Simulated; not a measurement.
# ReS2 (P-1): a band-gap study from LDA to G0W0 at the band limit, part 3 of 4

The study climbs from cheap functionals to G0W0 on ReS2 (P-1) and then asks what each convergence step is worth.

Density functionals, hybrids, G0W0, plane waves, PAW. Known limits of the many-body steps: not at the basis limit; no spin polarisation; d states lean on the start; no spin-orbit coupling; coarse k mesh.

So far. Step 9 (G0W0, 4×4×2 mesh, 588 empty bands, screening to 72 eV): Against the run with 4×4×2 mesh, 208 empty bands, screening to 36 eV, the gap moves by +0.04 eV.

In doubt: masses and optical values from hybrid runs of this build are listed as unsure (step 12), which bears on the screening that GW takes from such a start.

**10. G0W0, 4×4×2 mesh, 1266 empty bands, screening to 120 eV**

Level of this step: G0W0 on LDA, plane waves, PAW.

input.yaml

```yaml
crystal:
  lattice:
    - [6.2989537538, -0.0064690069, -0.0061704143]
    - [3.0875081787, 5.6095759146, 0.0084317581]
    - [0.1127224795, 3.3474890922, 12.0062549011]
  atoms:
    - { symbol: Re, position: [0.1875100552, 0.0651746713, 0.2459763082] }
    - { symbol: Re, position: [0.3124637296, 0.4347390015, 0.2540117522] }
    - { symbol: Re, position: [0.7617311051, 0.0364121193, 0.2487565415] }
    - { symbol: Re, position: [0.6875362704, 0.5652609985, 0.7459882478] }
    - { symbol: Re, position: [0.8124899448, 0.9348253287, 0.7540236918] }
    - { symbol: Re, position: [0.2617566394, 0.5364955989, 0.7487692238] }
    - { symbol: Re, position: [0.7382433606, 0.4635044011, 0.2512307762] }
    - { symbol: Re, position: [0.2382688949, 0.9635878807, 0.7512434585] }
    - { symbol: S, position: [0.9062850574, 0.7128829001, 0.1521539481] }
    - { symbol: S, position: [0.6014586977, 0.7791571105, 0.8796750014] }
    - { symbol: S, position: [0.3640404329, 0.7527485837, 0.1385838764] }
    - { symbol: S, position: [0.1446810164, 0.7217054365, 0.8943922345] }
    - { symbol: S, position: [0.355347307, 0.778372552, 0.6056207338] }
    - { symbol: S, position: [0.1359336467, 0.7471646723, 0.3614074599] }
    - { symbol: S, position: [0.6359595671, 0.2472514163, 0.8614161236] }
    - { symbol: S, position: [0.8640663533, 0.2528353277, 0.6385925401] }
    - { symbol: S, position: [0.1014236229, 0.2790804037, 0.3796592305] }
    - { symbol: S, position: [0.5936917038, 0.7870287413, 0.3478334998] }
    - { symbol: S, position: [0.0937149426, 0.2871170999, 0.8478460519] }
    - { symbol: S, position: [0.4063082962, 0.2129712587, 0.6521665002] }
    - { symbol: S, position: [0.8553189836, 0.2782945635, 0.1056077655] }
    - { symbol: S, position: [0.644652693, 0.221627448, 0.3943792662] }
    - { symbol: S, position: [0.3985413023, 0.2208428895, 0.1203249986] }
    - { symbol: S, position: [0.8985763771, 0.7209195963, 0.6203407695] }
kpoints:
  mp_grid: { grid: [4, 4, 2] }
hamiltonian:
  xc: lda
scf:
  occupations: { method: fixed }
gw:
  n_empty_bands: 1266
  ecut_chi: 120.0
  qp_bands: [v2, c2]
  qp_kpoints: band_edges
  screening: { model: contour_deformation }
```

The run is started by

```bash
$ dft run input.yaml --threads 32 --pin off --max-ram 82944MiB --backend cuda --events-out ev --progress --plain --runs-dir out --devices 1 --max-vram 78GiB
```

Numbers of over 12 decimals in the logs are rounded to 6 here.

Output:

```text
GPUs: using 1 of 1 available (devices: 1).
[...]
Crystal: 24 atoms, lattice volume = 424.237 Å³
Basis set: ecut = 420 eV, 8317 PW (Γ)
Bands: 132, of which v1, the nominal top of the filled ones, is band 108 counted from 1 (107 counted from 0)
Symmetry: 2 space group operations
[...]
k-points: 20 of 32
[...]
SCF iter   1: F=—  HF=-98789.445633 eV  |F-HF|=—  |Δ(HF+E_count)|=         —  Δρ=9.51e-3  dr2=3.78e-1  ethr=1.77e-3  ⟨swp⟩=5.0  Hψ=8668  notcnv=0  defer=413
[...]
SCF iter   9: F=-98789.398263 eV  HF=-98789.398263 eV  |F-HF|=3.17e-8  |Δ(HF+E_count)|=   1.13e-8  Δρ=2.51e-6  dr2=5.12e-8  ethr=4.63e-11  ⟨swp⟩=9.2  Hψ=9607  notcnv=0
SCF 1 converged in 9 iterations: F = -98789.398263 eV  dr2 = 5.12e-8
[...]
G₀W₀ screening: q 1/20
[... further progress lines ...]
SCF converged after 9 iterations
Free energy (F): -98789.398263 eV
[...]
Internal energy: -98789.398263 eV  (E = F + TS)
[...]
5   110     12.5938   -14.7666    -3.7624   -19.0950  0.7578    13.1654    13.1598  root
     6   107     10.7341   -21.0186     1.4504   -19.5773  0.7525    10.7432    10.7432  root
     6   108     10.8214   -19.6826     1.5935   -17.9675  0.7526    10.6996    10.6998  root
     6   109     12.4105   -16.3128    -3.5996   -20.5027  0.7535    13.0067    13.0008  root
     6   110     12.5910   -16.2627    -3.6211   -20.4536  0.7521    13.1668    13.1608  root
     7   107     10.7286   -20.4634     1.5244   -18.8931  0.7526    10.6827    10.6828  root
     7   108     10.7913   -20.3616     1.4592   -18.8566  0.7511    10.7455    10.7455  root
     7   109     12.4550   -16.0008    -3.5702   -20.1391  0.7548    13.0284    13.0230  root
     7   110     12.5073   -16.5098    -3.6219   -20.7217  0.7515    13.1036    13.0973  root
     8   107     10.7411   -18.8196     1.6422   -16.9901  0.7522    10.5533    10.5539  root
     8   108     10.7538   -21.2095     1.2598   -20.0106  0.7518    10.8147    10.8147  root
     8   109     12.4536   -16.2724    -3.4588   -20.2919  0.7530    13.0195    13.0143  root
     8   110     12.5309   -16.7962    -3.6665   -21.0831  0.7513    13.1582    13.1513  root
     9   107     10.7015   -21.0250     1.3497   -19.7080  0.7510    10.7343    10.7343  root
     9   108     10.8749   -20.3008     1.4246   -18.8200  0.7518    10.8186    10.8187  root
     9   109     12.4250   -16.4148    -3.5460   -20.5451  0.7524    13.0151    13.0093  root
     9   110     12.5756   -16.6335    -3.5866   -20.8168  0.7524    13.1786    13.1723  root
    10   107     10.4767   -21.2285     1.5311   -19.7334  0.7462    10.5127    10.5127  root
    10   108     10.6922   -20.0196     1.6330   -18.2803  0.7502    10.5857    10.5859  root
    10   109     12.3134   -15.1666    -3.5817   -19.3175  0.7580    12.8876    12.8826  root
    10   110     12.4399   -16.1340    -3.6161   -20.3493  0.7535    13.0451    13.0390  root
    11   107     10.5428   -21.1765     1.5784   -19.6059  0.7484    10.5505    10.5505  root
    11   108     10.7066   -20.3997     1.5675   -18.7636  0.7484    10.6380    10.6381  root
    11   109     12.3576   -15.8590    -3.5627   -20.0108  0.7554    12.9523    12.9467  root
[...]
18   107     10.4632   -19.9852     1.6650   -18.2198  0.7462    10.3626    10.3629  root
    18   108     10.5187   -20.6443     1.5417   -19.0850  0.7492    10.5011    10.5011  root
    18   109     12.4401   -16.4083    -3.5218   -20.5158  0.7530    13.0314    13.0257  root
    18   110     12.5339   -16.8282    -3.5958   -21.0300  0.7530    13.1464    13.1399  root
    19   107     10.4682   -20.8498     1.6432   -19.1777  0.7469    10.4393    10.4393  root
    19   108     10.4682   -20.8498     1.6432   -19.1777  0.7469    10.4393    10.4393  root
    19   109     12.4555   -16.3228    -3.5247   -20.4301  0.7538    13.0436    13.0380  root
    19   110     12.4555   -16.3228    -3.5247   -20.4301  0.7538    13.0436    13.0380  root
```

Elapsed: 3.7 min, on 1 × NVIDIA GB200 (shared by 2 runs) with 32 threads of Arm Neoverse V2, shared host; peak memory 10 GiB.

This step gave:

```
bands summed                                 : 1374
RPA ε∞ on this mesh (eigenvalues)            : 6.347, 14.12, 14.97
plane waves in the screening matrix          : 1261
q-points in the mesh                         : 32
G0W0 gap on the mesh                         : 1.682 eV
k of the valence top                         : 0, 0, 0
k of the conduction bottom                   : 0, 0, 0
starting gap on the mesh                     : 1.206 eV
Z at the valence top                         : 0.7534
Z at the conduction bottom                   : 0.7559
least direct G0W0 gap on the computed points : 1.682 eV
```

Against the run with 4×4×2 mesh, 588 empty bands, screening to 72 eV, the gap moves by +0.04 eV.

Limits: finite bands, cutoff and mesh; no spin polarisation; d states lean on the start; no spin-orbit coupling. v1 is the top filled band, c1 the lowest empty one. The levels before and after the correction (eV, zero at the valence-band top of each column):

|  | conduction bottom | valence top |
| --- | --- | --- |
| Kohn-Sham | 1.21 | 0.00 |
| G0W0 | 1.68 | 0.00 |

|  | level | occupation | energy (eV) |
| --- | --- | --- | --- |
| Kohn-Sham | Γ v2 | 2 | -0.271 |
| Kohn-Sham | Γ v1 | 2 | -0.004 |
| Kohn-Sham | Γ c1 | 0 | 1.206 |
| Kohn-Sham | Γ c2 | 0 | 1.419 |
| G0W0 | Γ v2 | 2 | -0.485 |
| G0W0 | Γ v1 | 2 | 0.000 |
| G0W0 | Γ c1 | 0 | 1.682 |
| G0W0 | Γ c2 | 0 | 1.878 |

**11. G0W0@LDA, 2×2×2 mesh, 588 empty bands, screening to 72 eV**

A second mesh at equal bands and cutoff isolates the sampling error. Bands and cutoff differ from the step before, so it is read against an earlier run that matches them.

input.yaml, as its differences from that of step 10:

```diff
@@ -31,3 +31,3 @@
 kpoints:
-  mp_grid: { grid: [4, 4, 2] }
+  mp_grid: { grid: [2, 2, 2] }
 hamiltonian:
@@ -37,4 +37,4 @@
 gw:
-  n_empty_bands: 1266
-  ecut_chi: 120.0
+  n_empty_bands: 588
+  ecut_chi: 72
   qp_bands: [v2, c2]
```

Output:

```text
GPUs: using 1 of 1 available (devices: 1).
[...]
GPU FFT provider: cuFFT
GPU libraries: cuBLAS 13.8.1, cuFFT 12.4.0, cuSOLVER 12.3.2
[...]
Crystal: 24 atoms, lattice volume = 424.237 Å³
Basis set: ecut = 420 eV, 8317 PW (Γ)
Bands: 132, of which v1, the nominal top of the filled ones, is band 108 counted from 1 (107 counted from 0)
Symmetry: 2 space group operations
[...]
k-points: 8
[...]
1   110     12.2600   -15.7459    -3.2127   -19.7601  0.7542    13.0762    13.0616  root
[...]
7   107     10.4637   -20.8778     1.9889   -19.1505  0.7494    10.7241    10.7252  root
     7   108     10.4637   -20.8778     1.9889   -19.1505  0.7494    10.7241    10.7252  root
     7   109     12.4505   -16.2294    -3.3571   -20.4408  0.7550    13.3220    13.3047  root
     7   110     12.4505   -16.2294    -3.3571   -20.4408  0.7550    13.3220    13.3047  root
[key lines of the parts left out:]
SCF converged after 9 iterations
Free energy (F): -98789.158082 eV
Fermi energy:    10.947885 eV
```

Run time: 10 s. Hardware: 1 × NVIDIA GB200 (shared by 2 runs) with 32 threads; peak memory 2.6 GiB; 36 s of CPU time.

Numbers from this step:

* bands summed: 696
* RPA ε∞ on this mesh (eigenvalues): 6.479, 15.15, 16.71
* plane waves in the screening matrix: 609
* G0W0 gap on the mesh: 1.663 eV
* k of the valence top: 0, 0, 0
* k of the conduction bottom: 0, 0, 0
* starting gap on the mesh: 1.206 eV
* least direct G0W0 gap on the computed points: 1.663 eV

Against the run with 4×4×2 mesh, 588 empty bands, screening to 72 eV, the gap moves by +0.017 eV.

**12. G0W0@HSE06, 4×4×2 mesh, 588 empty bands, screening to 72 eV**

One-shot GW remembers its start. Another functional's orbitals and levels show by how much.

This step: G0W0 on HSE06, plane waves, PAW.

input.yaml, as its differences from that of step 11:

```diff
@@ -31,5 +31,5 @@
 kpoints:
-  mp_grid: { grid: [2, 2, 2] }
+  mp_grid: { grid: [4, 4, 2] }
 hamiltonian:
-  xc: lda
+  xc: hse06
 scf:
```

Output:

```text
GPUs: using 1 of 1 available (devices: 1).
[...]
Crystal: 24 atoms, lattice volume = 424.237 Å³
Basis set: ecut = 420 eV, 8317 PW (Γ)
Bands: 132, of which v1, the nominal top of the filled ones, is band 108 counted from 1 (107 counted from 0)
Symmetry: 2 space group operations
[...]
k-points: 20 of 32
[...]
7   107     10.4296   -20.7630     1.8532   -19.3413  0.7847    10.8594    10.8612  root
     7   108     10.5035   -20.5670     1.8065   -19.1782  0.7838    10.9196    10.9213  root
     7   109     12.8939   -16.0507    -3.1432   -19.7352  0.7858    13.4383    13.4351  root
[...]
19   107     10.1328   -21.0837     1.9695   -19.5651  0.7795    10.5815    10.5837  root
    19   108     10.1328   -21.0837     1.9695   -19.5651  0.7795    10.5815    10.5837  root
    19   109     12.8822   -16.2333    -3.1197   -19.9043  0.7860    13.4368    13.4335  root
    19   110     12.8822   -16.2333    -3.1197   -19.9043  0.7860    13.4368    13.4335  root
```

Wall time 3.1 min (1 × NVIDIA GB200 (shared by 2 runs) with 32 threads); peak memory 7.1 GiB.

This step gave:

```yaml
bands_summed: 696
rpa_eps_infinity_on_this_mesh_eigenvalues: 4.891, 10.51, 11.32
plane_waves_in_the_screening_matrix: 609
g0w0_gap_on_the_mesh: 1.918 eV
k_of_the_valence_top: 0, 0, 0
k_of_the_conduction_bottom: 0, 0, 0
starting_gap_on_the_mesh: 1.829 eV
least_direct_g0w0_gap_on_the_computed_points: 1.918 eV
```

Against the run with 4×4×2 mesh, 588 empty bands, screening to 72 eV on LDA, the gap moves by +0.27 eV, while the start moved by +0.62 eV.

**13. G0W0@LDA, 4×4×2 mesh, 588 empty bands, screening to 72 eV, plasmon pole**

A plasmon pole stands in for the full frequency dependence of the screening; this run shows what that costs in accuracy.

This step: G0W0 on LDA, plane waves, PAW.

input.yaml, as its differences from that of step 12:

```diff
@@ -33,3 +33,3 @@
 hamiltonian:
-  xc: hse06
+  xc: lda
 scf:
@@ -41,2 +41,2 @@
   qp_kpoints: band_edges
-  screening: { model: contour_deformation }
+  screening: { model: godby_needs }
```

Output:

```text
GPUs: using 1 of 1 available (devices: 1).
[...]
Crystal: 24 atoms, lattice volume = 424.237 Å³
Basis set: ecut = 420 eV, 8317 PW (Γ)
Bands: 132, of which v1, the nominal top of the filled ones, is band 108 counted from 1 (107 counted from 0)
Symmetry: 2 space group operations
[...]
k-points: 20 of 32
[...]
7   108     10.7913   -20.3616     1.7791   -18.8566  0.7895    11.0652    11.0656  root
     7   109     12.4550   -16.0008    -3.2399   -20.1391  0.7948    13.3564    13.3534  root
[...]
19   107     10.4682   -20.8498     1.9530   -19.1777  0.7890    10.7488    10.7492  root
    19   108     10.4682   -20.8498     1.9530   -19.1777  0.7890    10.7488    10.7492  root
    19   109     12.4555   -16.3228    -3.1958   -20.4301  0.7950    13.3699    13.3669  root
    19   110     12.4555   -16.3228    -3.1958   -20.4301  0.7950    13.3699    13.3669  root
[key lines of the parts left out:]
SCF converged after 9 iterations
Free energy (F): -98789.398263 eV
```

Wall time 57 s (1 × NVIDIA GB200 (shared by 2 runs) with 32 threads); peak memory 4.9 GiB.

This step gave:

```yaml
bands_summed: 696
plasmon_pole_fit_frequency: 26.50 eV
rpa_eps_infinity_on_this_mesh_eigenvalues: 6.384, 14.52, 15.47
plane_waves_in_the_screening_matrix: 609
g0w0_gap_on_the_mesh: 1.680 eV
k_of_the_valence_top: 0, 0, 0
k_of_the_conduction_bottom: 0, 0, 0
starting_gap_on_the_mesh: 1.206 eV
least_direct_g0w0_gap_on_the_computed_points: 1.680 eV
```

Against the run with 4×4×2 mesh, 588 empty bands, screening to 72 eV, the gap moves by +0.03 eV.

**14. G0W0@LDA, 4×4×2 mesh, 588 empty bands, screening to 72 eV, hard PAW files**

Other atomic data (hard PAW) test the pseudisation: the cutoff goes from 420 to 560 eV and the valence electrons from 216 to 328, which opens shells that were frozen.

input.yaml, as its differences from that of step 13:

```diff
@@ -34,2 +34,3 @@
   xc: lda
+  pseudopotentials: { kind: paw, source: dft }
 scf:
@@ -41,2 +42,2 @@
   qp_kpoints: band_edges
-  screening: { model: godby_needs }
+  screening: { model: contour_deformation }
```

Output:

```text
GPUs: using 1 of 1 available (devices: 1).
[...]
Crystal: 24 atoms, lattice volume = 424.237 Å³
Basis set: ecut = 560 eV, 12777 PW (Γ)
Bands: 197, of which v1, the nominal top of the filled ones, is band 164 counted from 1 (163 counted from 0)
Symmetry: 2 space group operations
[...]
k-points: 20 of 32
[...]
7   164     11.9598   -20.3717     1.7750   -18.8657  0.7556    12.2278    12.2287  root
     7   165     13.6240   -16.0077    -3.2816   -20.1464  0.7594    14.4951    14.4811  root
[...]
19   163     11.6366   -20.8602     1.9566   -19.1861  0.7513    11.9178    11.9191  root
    19   164     11.6366   -20.8602     1.9566   -19.1861  0.7513    11.9178    11.9191  root
    19   165     13.6243   -16.3234    -3.2380   -20.4312  0.7584    14.5085    14.4941  root
    19   166     13.6243   -16.3234    -3.2380   -20.4312  0.7584    14.5085    14.4941  root
[key lines of the parts left out:]
SCF converged after 13 iterations
Free energy (F): -164128.500080 eV
```

The job ended after 1.9 min (1 × NVIDIA GB200 (shared by 2 runs) with 32 threads; peak memory 7.4 GiB).

This step gave:

| Quantity | Value |
| --- | --- |
| bands summed | 752 |
| RPA ε∞ on this mesh (eigenvalues) | 6.383, 14.53, 15.47 |
| plane waves in the screening matrix | 609 |
| G0W0 gap on the mesh | 1.646 eV |
| k of the valence top | 0, 0, 0 |
| k of the conduction bottom | 0, 0, 0 |
| starting gap on the mesh | 1.206 eV |
| least direct G0W0 gap on the computed points | 1.646 eV |

Against the run with 4×4×2 mesh, 588 empty bands, screening to 72 eV, the gap moves by +0.000 eV.

(Part 3 of 4 ends here.)

[Paths, hosts, dates, memory and timing lines, banners, echoed tables and standing remarks are left out of the program output.]

[Logs are printed without paths, hosts, clocks, repeated set-up lines and the standing remarks that a program may print on its own settings, such as how far it seeks lower states.]

[Runs of the session that timed out or met a known fault of the program may be left out.]

[Cells called generated may have been cut or substituted from an entry of the Crystallography Open Database or the Materials Project.]

[Hosts, paths, dates, database ids (printed as entryN), source tags and the programs' standing remarks are cut or masked in the printed files.]
